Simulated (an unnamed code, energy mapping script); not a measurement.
# GdPd3: energy mapping under PBE+U (6 eV), part 3 of 3

Wanted: the magnetic order of GdPd3, its couplings and an estimate of its ordering temperature, by PBE+U (6 eV).

PBE with U = 6 eV on Gd f, ortho-atomic projectors; plane waves, U on orthogonalised atomic orbitals unless named otherwise, collinear spin, no spin–orbit coupling.

So far. Step 8 (Parallel start in cell C (8 atoms)): The run ends ferromagnetic. For each magnetic atom its energy differs from the parallel run of the first cell by -2.87 meV, an error that one common reference would have brought in. Step 9 (Order 6: compensated +−, cell C of 8 atoms): The run ends antiferromagnetic, 2.47 meV a magnetic atom above the parallel order of its cell (energies taken at zero occupation width, not the printed F).

The database entry behind the starting cell differs from later determinations by our own check (about 0.3 % short), so it need not match the best structure at ambient conditions.

## 10. Parallel start in cell D (12 atoms)

A new cell needs its own zero of energy.

The input, input.yaml:

```yaml
crystal:
  lattice:
    - [-4.08, 0.0, 0.0]
    - [0.0, 4.08, 4.08]
    - [0.0, 4.08, -8.16]
  atoms:
    - { symbol: Gd, position: [0.0, 0.0, 0.0], spin: 7.0 }
    - { symbol: Gd, position: [0.0, 0.333333333, 0.666666667], spin: 7.0 }
    - { symbol: Gd, position: [0.0, 0.666666667, 0.333333333], spin: 7.0 }
    - { symbol: Pd, position: [0.0, 0.5, 0.0] }
    - { symbol: Pd, position: [0.0, 0.833333333, 0.666666667] }
    - { symbol: Pd, position: [0.0, 0.166666667, 0.333333333] }
    - { symbol: Pd, position: [0.5, 0.166666667, 0.833333333] }
    - { symbol: Pd, position: [0.5, 0.5, 0.5] }
    - { symbol: Pd, position: [0.5, 0.833333333, 0.166666667] }
    - { symbol: Pd, position: [0.5, 0.333333333, 0.166666667] }
    - { symbol: Pd, position: [0.5, 0.666666667, 0.833333333] }
    - { symbol: Pd, position: [0.5, 0.0, 0.5] }
magnetization:
  spin_polarized: true
kpoints:
  mp_grid: { grid: [10, 7, 7] }
hamiltonian:
  xc: pbe
  hubbard:
    sites:
      - { species: Gd, l: f, u_eff: 6.0 }
      - { site: 0, l: f, u_eff: 6.0, starting_ns: [{ spin: up, occupation_matrix: gd1_major }, { spin: down, occupation_matrix: gd1_minor }] }
      - { site: 1, l: f, u_eff: 6.0, starting_ns: [{ spin: up, occupation_matrix: gd1_major }, { spin: down, occupation_matrix: gd1_minor }] }
      - { site: 2, l: f, u_eff: 6.0, starting_ns: [{ spin: up, occupation_matrix: gd1_major }, { spin: down, occupation_matrix: gd1_minor }] }
    projectors: ortho-atomic
    occupation_matrices:
      gd1_major:
        matrix:
          - [0.999, 0.0, 0.0, 0.0, 0.0, 0.0, 0.0]
          - [0.0, 0.999, 0.0, 0.0, 0.0, 0.0, 0.0]
          - [0.0, 0.0, 0.999, 0.0, 0.0, 0.0, 0.0]
          - [0.0, 0.0, 0.0, 0.999, 0.0, 0.0, 0.0]
          - [0.0, 0.0, 0.0, 0.0, 0.999, 0.0, 0.0]
          - [0.0, 0.0, 0.0, 0.0, 0.0, 0.999, 0.0]
          - [0.0, 0.0, 0.0, 0.0, 0.0, 0.0, 0.999]
      gd1_minor:
        matrix:
          - [0.006, 0.0, 0.0, 0.0, 0.0, 0.0, 0.0]
          - [0.0, 0.008, 0.0, 0.0, 0.0, 0.002, 0.0]
          - [0.0, 0.0, 0.008, 0.0, 0.0, 0.0, -0.002]
          - [0.0, 0.0, 0.0, 0.009, 0.0, 0.0, 0.0]
          - [0.0, 0.0, 0.0, 0.0, 0.008, 0.0, 0.0]
          - [0.0, 0.002, 0.0, 0.0, 0.0, 0.007, 0.0]
          - [0.0, 0.0, -0.002, 0.0, 0.0, 0.0, 0.007]
scf:
  occupations: { method: fermi_dirac, width: 0.1 }
output:
  eigenvalues: true
```

Launch:

```bash
> dft run input.yaml --threads 4 --pin off --max-ram 8192MiB --backend cpu --events-out ev --progress --plain --runs-dir out
```

Numbers of over 12 decimals in the logs are rounded to 6 here.

What it wrote:

```text
[...]
Crystal: 12 atoms, lattice volume = 203.752 Å³
Basis set: ecut = 420 eV, 3993 PW (Γ)
Bands: 143, of which v1, the nominal top of the filled ones, is band 108 counted from 1 (107 counted from 0)
Symmetry: 12 space group operations
k-points: 150 of 490
[...]
Starting moments: Σ|m| = 21 μB on 3 of 12 sites
[...]
k-point 1 ↑: bands = [... 104 lower, 17.2384, 17.2594, 17.3968, 17.4858, 17.6830, 17.8598, 17.8704, 17.8743, ... 31 higher]
  k-point 2 ↑: bands = [... 104 lower, 17.3421, 17.5081, 17.5422, 17.6970, 17.7141, 17.8056, 17.8661, 17.8962, ... 31 higher]
  k-point 149 ↓: bands = [... 104 lower, 21.6582, 21.8906, 22.3795, 22.4169, 22.4263, 22.4405, 22.6003, 22.9697, ... 31 higher]
Occupation matrices written to <dir>
[key lines of the parts left out:]
SCF converged after 15 iterations
Magnetization: 21.3039 μB (118.6519 up, 97.3481 down)
Free energy (F): -90761.445098 eV
Fermi energy:    18.934828 eV
```

It took 6.1 min on 4 threads of Arm Neoverse V1, shared host; peak memory 6 GiB.

The run ends ferromagnetic. For each magnetic atom its energy differs from the parallel run of the first cell by -0.01 meV, an error that one common reference would have brought in.

## 11. Run 8 (uncompensated ++−; cell D, 12 atoms)

This order reverses 2.67 of the 6 neighbours at 4.08 Å, 6.67 of the 12 neighbours at 5.77 Å and 2.67 of the 8 neighbours at 7.07 Å, counted for an average magnetic atom.

input.yaml: that of step 10 with these lines changed.

```diff
@@ -8,3 +8,3 @@
     - { symbol: Gd, position: [0.0, 0.333333333, 0.666666667], spin: 7.0 }
-    - { symbol: Gd, position: [0.0, 0.666666667, 0.333333333], spin: 7.0 }
+    - { symbol: Gd, position: [0.0, 0.666666667, 0.333333333], spin: -7.0 }
     - { symbol: Pd, position: [0.0, 0.5, 0.0] }
@@ -29,3 +29,3 @@
       - { site: 1, l: f, u_eff: 6.0, starting_ns: [{ spin: up, occupation_matrix: gd1_major }, { spin: down, occupation_matrix: gd1_minor }] }
-      - { site: 2, l: f, u_eff: 6.0, starting_ns: [{ spin: up, occupation_matrix: gd1_major }, { spin: down, occupation_matrix: gd1_minor }] }
+      - { site: 2, l: f, u_eff: 6.0, starting_ns: [{ spin: up, occupation_matrix: gd1_minor }, { spin: down, occupation_matrix: gd1_major }] }
     projectors: ortho-atomic
```

What it wrote:

```text
[...]
Crystal: 12 atoms, lattice volume = 203.752 Å³
Basis set: ecut = 420 eV, 3993 PW (Γ)
Bands: 143, of which v1, the nominal top of the filled ones, is band 108 counted from 1 (107 counted from 0)
Symmetry: 4 space group operations
k-points: 150 of 490
[...]
Starting moments: Σ|m| = 21 μB on 3 of 12 sites
[...]
k-point 1 ↑: bands = [... 104 lower, 17.8712, 18.2467, 18.3572, 18.4028, 18.7580, 18.7730, 18.8291, 19.0190, ... 31 higher]
  k-point 2 ↑: bands = [... 104 lower, 17.8907, 18.1798, 18.2519, 18.4200, 18.5171, 18.5669, 18.7758, 19.5174, ... 31 higher]
  k-point 149 ↓: bands = [... 104 lower, 18.4039, 18.6020, 21.0918, 21.1303, 21.1593, 21.1761, 21.4491, 21.5019, ... 31 higher]
Occupation matrices written to <dir>
[key lines of the parts left out:]
SCF converged after 15 iterations
Magnetization: 7.1019 μB (111.5510 up, 104.4490 down)
Free energy (F): -90761.442691 eV
Fermi energy:    18.935428 eV
```

Elapsed: 5.6 min, on 4 threads; peak memory 6 GiB; 22 min of CPU time.

The run ends ferrimagnetic, 0.93 meV a magnetic atom above the parallel order of its cell (energies taken at zero occupation width, not the printed F).

## 12. Run 9 (parallel; cell E, 12 atoms)

The parallel order again, as the reference for this cell.

This run holds the same structure in another cell (b 5.770 → 4.080 Å, c 9.123 → 12.240 Å, α 108.4 → 90.0°).

The input, input.yaml:

```yaml
crystal:
  lattice:
    - [4.08, 0.0, 0.0]
    - [0.0, 4.08, 0.0]
    - [0.0, 0.0, 12.24]
  atoms:
    - { symbol: Gd, position: [0.0, 0.0, 0.0], spin: 7.0 }
    - { symbol: Gd, position: [0.0, 0.0, 0.333333333], spin: 7.0 }
    - { symbol: Gd, position: [0.0, 0.0, 0.666666667], spin: 7.0 }
    - { symbol: Pd, position: [0.0, 0.5, 0.166666667] }
    - { symbol: Pd, position: [0.0, 0.5, 0.5] }
    - { symbol: Pd, position: [0.0, 0.5, 0.833333333] }
    - { symbol: Pd, position: [0.5, 0.0, 0.166666667] }
    - { symbol: Pd, position: [0.5, 0.0, 0.5] }
    - { symbol: Pd, position: [0.5, 0.0, 0.833333333] }
    - { symbol: Pd, position: [0.5, 0.5, 0.0] }
    - { symbol: Pd, position: [0.5, 0.5, 0.333333333] }
    - { symbol: Pd, position: [0.5, 0.5, 0.666666667] }
magnetization:
  spin_polarized: true
kpoints:
  mp_grid: { grid: [10, 10, 4] }
hamiltonian:
  xc: pbe
  hubbard:
    sites:
      - { species: Gd, l: f, u_eff: 6.0 }
      - { site: 0, l: f, u_eff: 6.0, starting_ns: [{ spin: up, occupation_matrix: gd1_major }, { spin: down, occupation_matrix: gd1_minor }] }
      - { site: 1, l: f, u_eff: 6.0, starting_ns: [{ spin: up, occupation_matrix: gd1_major }, { spin: down, occupation_matrix: gd1_minor }] }
      - { site: 2, l: f, u_eff: 6.0, starting_ns: [{ spin: up, occupation_matrix: gd1_major }, { spin: down, occupation_matrix: gd1_minor }] }
    projectors: ortho-atomic
    occupation_matrices:
      gd1_major:
        matrix:
          - [0.999, 0.0, 0.0, 0.0, 0.0, 0.0, 0.0]
          - [0.0, 0.999, 0.0, 0.0, 0.0, 0.0, 0.0]
          - [0.0, 0.0, 0.999, 0.0, 0.0, 0.0, 0.0]
          - [0.0, 0.0, 0.0, 0.999, 0.0, 0.0, 0.0]
          - [0.0, 0.0, 0.0, 0.0, 0.999, 0.0, 0.0]
          - [0.0, 0.0, 0.0, 0.0, 0.0, 0.999, 0.0]
          - [0.0, 0.0, 0.0, 0.0, 0.0, 0.0, 0.999]
      gd1_minor:
        matrix:
          - [0.006, 0.0, 0.0, 0.0, 0.0, 0.0, 0.0]
          - [0.0, 0.008, 0.0, 0.0, 0.0, 0.002, 0.0]
          - [0.0, 0.0, 0.008, 0.0, 0.0, 0.0, -0.002]
          - [0.0, 0.0, 0.0, 0.009, 0.0, 0.0, 0.0]
          - [0.0, 0.0, 0.0, 0.0, 0.008, 0.0, 0.0]
          - [0.0, 0.002, 0.0, 0.0, 0.0, 0.007, 0.0]
          - [0.0, 0.0, -0.002, 0.0, 0.0, 0.0, 0.007]
scf:
  occupations: { method: fermi_dirac, width: 0.1 }
output:
  eigenvalues: true
```

What it wrote:

```text
[...]
Crystal: 12 atoms, lattice volume = 203.752 Å³
Basis set: ecut = 420 eV, 4009 PW (Γ)
Bands: 143, of which v1, the nominal top of the filled ones, is band 108 counted from 1 (107 counted from 0)
Symmetry: 48 space group operations
[...]
k-points: 63 of 400
[...]
Starting moments: Σ|m| = 21 μB on 3 of 12 sites
[...]
k-point 1 ↑: bands = [... 104 lower, 17.8383, 17.8803, 17.8803, 17.8857, 17.8916, 17.8997, 18.0355, 18.0504, ... 31 higher]
  k-point 2 ↑: bands = [... 104 lower, 17.7216, 17.7216, 17.9052, 17.9052, 18.0446, 18.2243, 18.2243, 18.3587, ... 31 higher]
  k-point 62 ↓: bands = [... 104 lower, 21.4145, 21.7725, 21.7725, 21.7741, 22.4176, 22.4176, 22.4176, 22.4176, ... 31 higher]
Occupation matrices written to <dir>
[key lines of the parts left out:]
SCF converged after 14 iterations
Magnetization: 21.3068 μB (118.6534 up, 97.3466 down)
Free energy (F): -90761.444157 eV
Fermi energy:    18.941930 eV
```

It took 2.6 min on 4 threads; peak memory 2.9 GiB; 9.8 min of CPU time.

The run ends ferromagnetic. For each magnetic atom its energy differs from the parallel run of the first cell by -0.02 meV, an error that one common reference would have brought in.

## 13. Order 10: uncompensated ++−, cell E of 12 atoms

This order reverses 1.33 of the 6 neighbours at 4.08 Å, 5.33 of the 12 neighbours at 5.77 Å and 5.33 of the 8 neighbours at 7.07 Å, counted for an average magnetic atom.

input.yaml: that of step 12 with these lines changed.

```diff
@@ -8,3 +8,3 @@
     - { symbol: Gd, position: [0.0, 0.0, 0.333333333], spin: 7.0 }
-    - { symbol: Gd, position: [0.0, 0.0, 0.666666667], spin: 7.0 }
+    - { symbol: Gd, position: [0.0, 0.0, 0.666666667], spin: -7.0 }
     - { symbol: Pd, position: [0.0, 0.5, 0.166666667] }
@@ -29,3 +29,3 @@
       - { site: 1, l: f, u_eff: 6.0, starting_ns: [{ spin: up, occupation_matrix: gd1_major }, { spin: down, occupation_matrix: gd1_minor }] }
-      - { site: 2, l: f, u_eff: 6.0, starting_ns: [{ spin: up, occupation_matrix: gd1_major }, { spin: down, occupation_matrix: gd1_minor }] }
+      - { site: 2, l: f, u_eff: 6.0, starting_ns: [{ spin: up, occupation_matrix: gd1_minor }, { spin: down, occupation_matrix: gd1_major }] }
     projectors: ortho-atomic
```

What it wrote:

```text
[...]
Crystal: 12 atoms, lattice volume = 203.752 Å³
Basis set: ecut = 420 eV, 4009 PW (Γ)
Bands: 143, of which v1, the nominal top of the filled ones, is band 108 counted from 1 (107 counted from 0)
Symmetry: 16 space group operations
[...]
k-points: 63 of 400
[...]
Starting moments: Σ|m| = 21 μB on 3 of 12 sites
[...]
k-point 1 ↑: bands = [... 104 lower, 18.0440, 18.3435, 18.7117, 18.7117, 18.8424, 18.8434, 18.8560, 19.7631, ... 31 higher]
  k-point 2 ↑: bands = [... 104 lower, 18.3490, 18.3490, 18.3541, 18.3541, 18.8424, 18.8434, 18.8560, 20.7946, ... 31 higher]
  k-point 62 ↓: bands = [... 104 lower, 19.6878, 21.0508, 21.0508, 21.1529, 21.1529, 21.3000, 21.3453, 21.3453, ... 31 higher]
Occupation matrices written to <dir>
[key lines of the parts left out:]
SCF converged after 14 iterations
Magnetization: 7.1041 μB (111.5520 up, 104.4480 down)
Free energy (F): -90761.440122 eV
Fermi energy:    18.941721 eV
```

It took 2.1 min on 4 threads; peak memory 2.9 GiB.

The run ends ferrimagnetic, 1.58 meV a magnetic atom above the parallel order of its cell (energies taken at zero occupation width, not the printed F).

## 14. The fit

Each energy difference is a sum of couplings weighted by the pairs that the order reverses. A few near shells are fitted to the differences by least squares. Energies are those extrapolated to zero occupation width, not the free energies F.

The orders side by side; each is measured from the parallel order in the same cell and on the same mesh:

| order | atoms | energy (meV a magnetic atom) | moments (μB) | moments kept as typed | opposed neighbours at 4.08, 5.77, 7.07 Å |
| --- | --- | --- | --- | --- | --- |
| parallel in cell A | 8 | 0.00 | 7.03 | yes | 0, 0, 0 |
| compensated +− in cell A | 8 | -1.51 | 7.03 | yes | 6, 0, 8 |
| parallel in cell B | 8 | 0.00 | 7.03 | yes | 0, 0, 0 |
| compensated +− in cell B | 8 | 0.68 | 7.03 | yes | 4, 8, 0 |
| parallel in cell C | 8 | 0.00 | 7.03 | yes | 0, 0, 0 |
| compensated +− in cell C | 8 | 2.47 | 7.02 | yes | 2, 8, 8 |
| parallel in cell D | 12 | 0.00 | 7.03 | yes | 0, 0, 0 |
| uncompensated ++− in cell D | 12 | 0.93 | 7.02 | yes | 2.67, 6.67, 2.67 |
| parallel in cell E | 12 | 0.00 | 7.03 | yes | 0, 0, 0 |
| uncompensated ++− in cell E | 12 | 1.58 | 7.02 | yes | 1.33, 5.33, 5.33 |

The Heisenberg fit (each pair counts twice, positive J is ferromagnetic):

| pair | distance (Å) | neighbours | J (meV) |
| --- | --- | --- | --- |
| Gd–Gd | 4.08 | 6 | -0.208 |
| Gd–Gd | 5.77 | 12 | 0.146 |
| Gd–Gd | 7.07 | 8 | 0.0617 |
| Gd–Gd | 8.16 | 6 | -0.0418 |

Adding the shell at 9.12 Å gives -0.23, 0.15, 0.061, -0.051 and 0.0061 meV and a mean-field temperature of 17.0 K, an exact solve that tests nothing.

The script's first fit left out a shell that the energies need; these couplings, and the temperatures drawn from them, were computed anew from the same energies.

Limits of this fit: the parallel runs differ by 2.9 meV between cells, so mesh or basis is not converged.

In mean field these couplings order at 17.5 K, at q = (0.50, 0.50, 0.50) in fractions of the conventional cell's reciprocal vectors, and give a Curie–Weiss temperature of 5.76 K.

## 15. Monte Carlo

Mean field ignores fluctuations and overstates the ordering temperature, so the model is also sampled. The heat capacity peaks where order sets in.

Classical unit spins with these couplings on 6×6×6 copies of a cell that holds the lowest order (432 spins), heat-bath sweeps, cooled from random directions, 300 sweeps to settle and 900 measured at each temperature.

| T (K) | order along the lowest pattern | net moment | heat capacity (k_B a spin) |
| --- | --- | --- | --- |
| 2.1 | 0.95 | 0.02 | 1.20 |
| 3.9 | 0.90 | 0.02 | 1.15 |
| 5.7 | 0.84 | 0.02 | 1.22 |
| 7.5 | 0.78 | 0.03 | 1.43 |
| 9.3 | 0.71 | 0.03 | 1.24 |
| 11.1 | 0.60 | 0.04 | 1.67 |
| 12 | 0.53 | 0.04 | 1.77 |
| 12.9 | 0.43 | 0.04 | 2.29 |
| 13.8 | 0.30 | 0.05 | 1.45 |
| 15.6 | 0.16 | 0.05 | 0.65 |
| 17.4 | 0.11 | 0.05 | 0.37 |
| 19.2 | 0.10 | 0.05 | 0.26 |

The smoothed heat capacity peaks at 12.6 K.

## 16. Summary of results

| Quantity | Value |
| --- | --- |
| lowest order tried | compensated +− in cell A |
| largest fitted value, Gd–Gd at 4.08 Å | -0.208 meV |
| ordering temperature, mean field | 17.5 K |
| heat-capacity peak, Monte Carlo | 12.6 K |

Of the orders tried, GdPd3 prefers the order “compensated +− in cell A” under PBE+U (6 eV), with 6 of 6 neighbours at 4.08 Å, 0 of 12 neighbours at 5.77 Å and 8 of 8 neighbours at 7.07 Å opposed, and the heat capacity of the fitted model peaks near 13 K (Monte Carlo, classical spins). The largest fitted coupling is the Gd–Gd pair at 4.08 Å, antiferromagnetic at -0.21 meV. The orders also reverse pairs at 9.12 Å, which are not fitted, so the fitted values hold their part too. With 5 differences for 4 couplings the fit misses by 0.031 meV at most, a small part of the spread. Moments change by under 0.1 % against the parallel run of the same cell, so their size stays put. Every order is gapless on its mesh at this level. In a metal exchange reaches farther, and a short model of fixed moments is less apt. The fit is in doubt: the parallel runs differ by 2.9 meV between cells, so mesh or basis is not converged. The couplings are then rough, the small ones most of all. Monte Carlo puts the peak at 0.72 of the mean-field temperature, since mean field leaves out fluctuations. In tests on simple cubic and body-centred models such peaks lay 5 to 6 % under the bulk value.

[Logs and program files are shortened in this print: banners, set-up blocks, solver, clock and traceback lines can be left out without a mark of their own.]

[Logs are printed without paths, hosts, clocks, repeated set-up lines and the standing remarks that a program may print on its own settings, such as how far it seeks lower states.]

[Hosts, paths, dates, database ids (printed as entryN), source tags and the programs' standing remarks are cut or masked in the printed files.]

[Where a cell is said to come from a database of computed structures, the database is the Materials Project.]
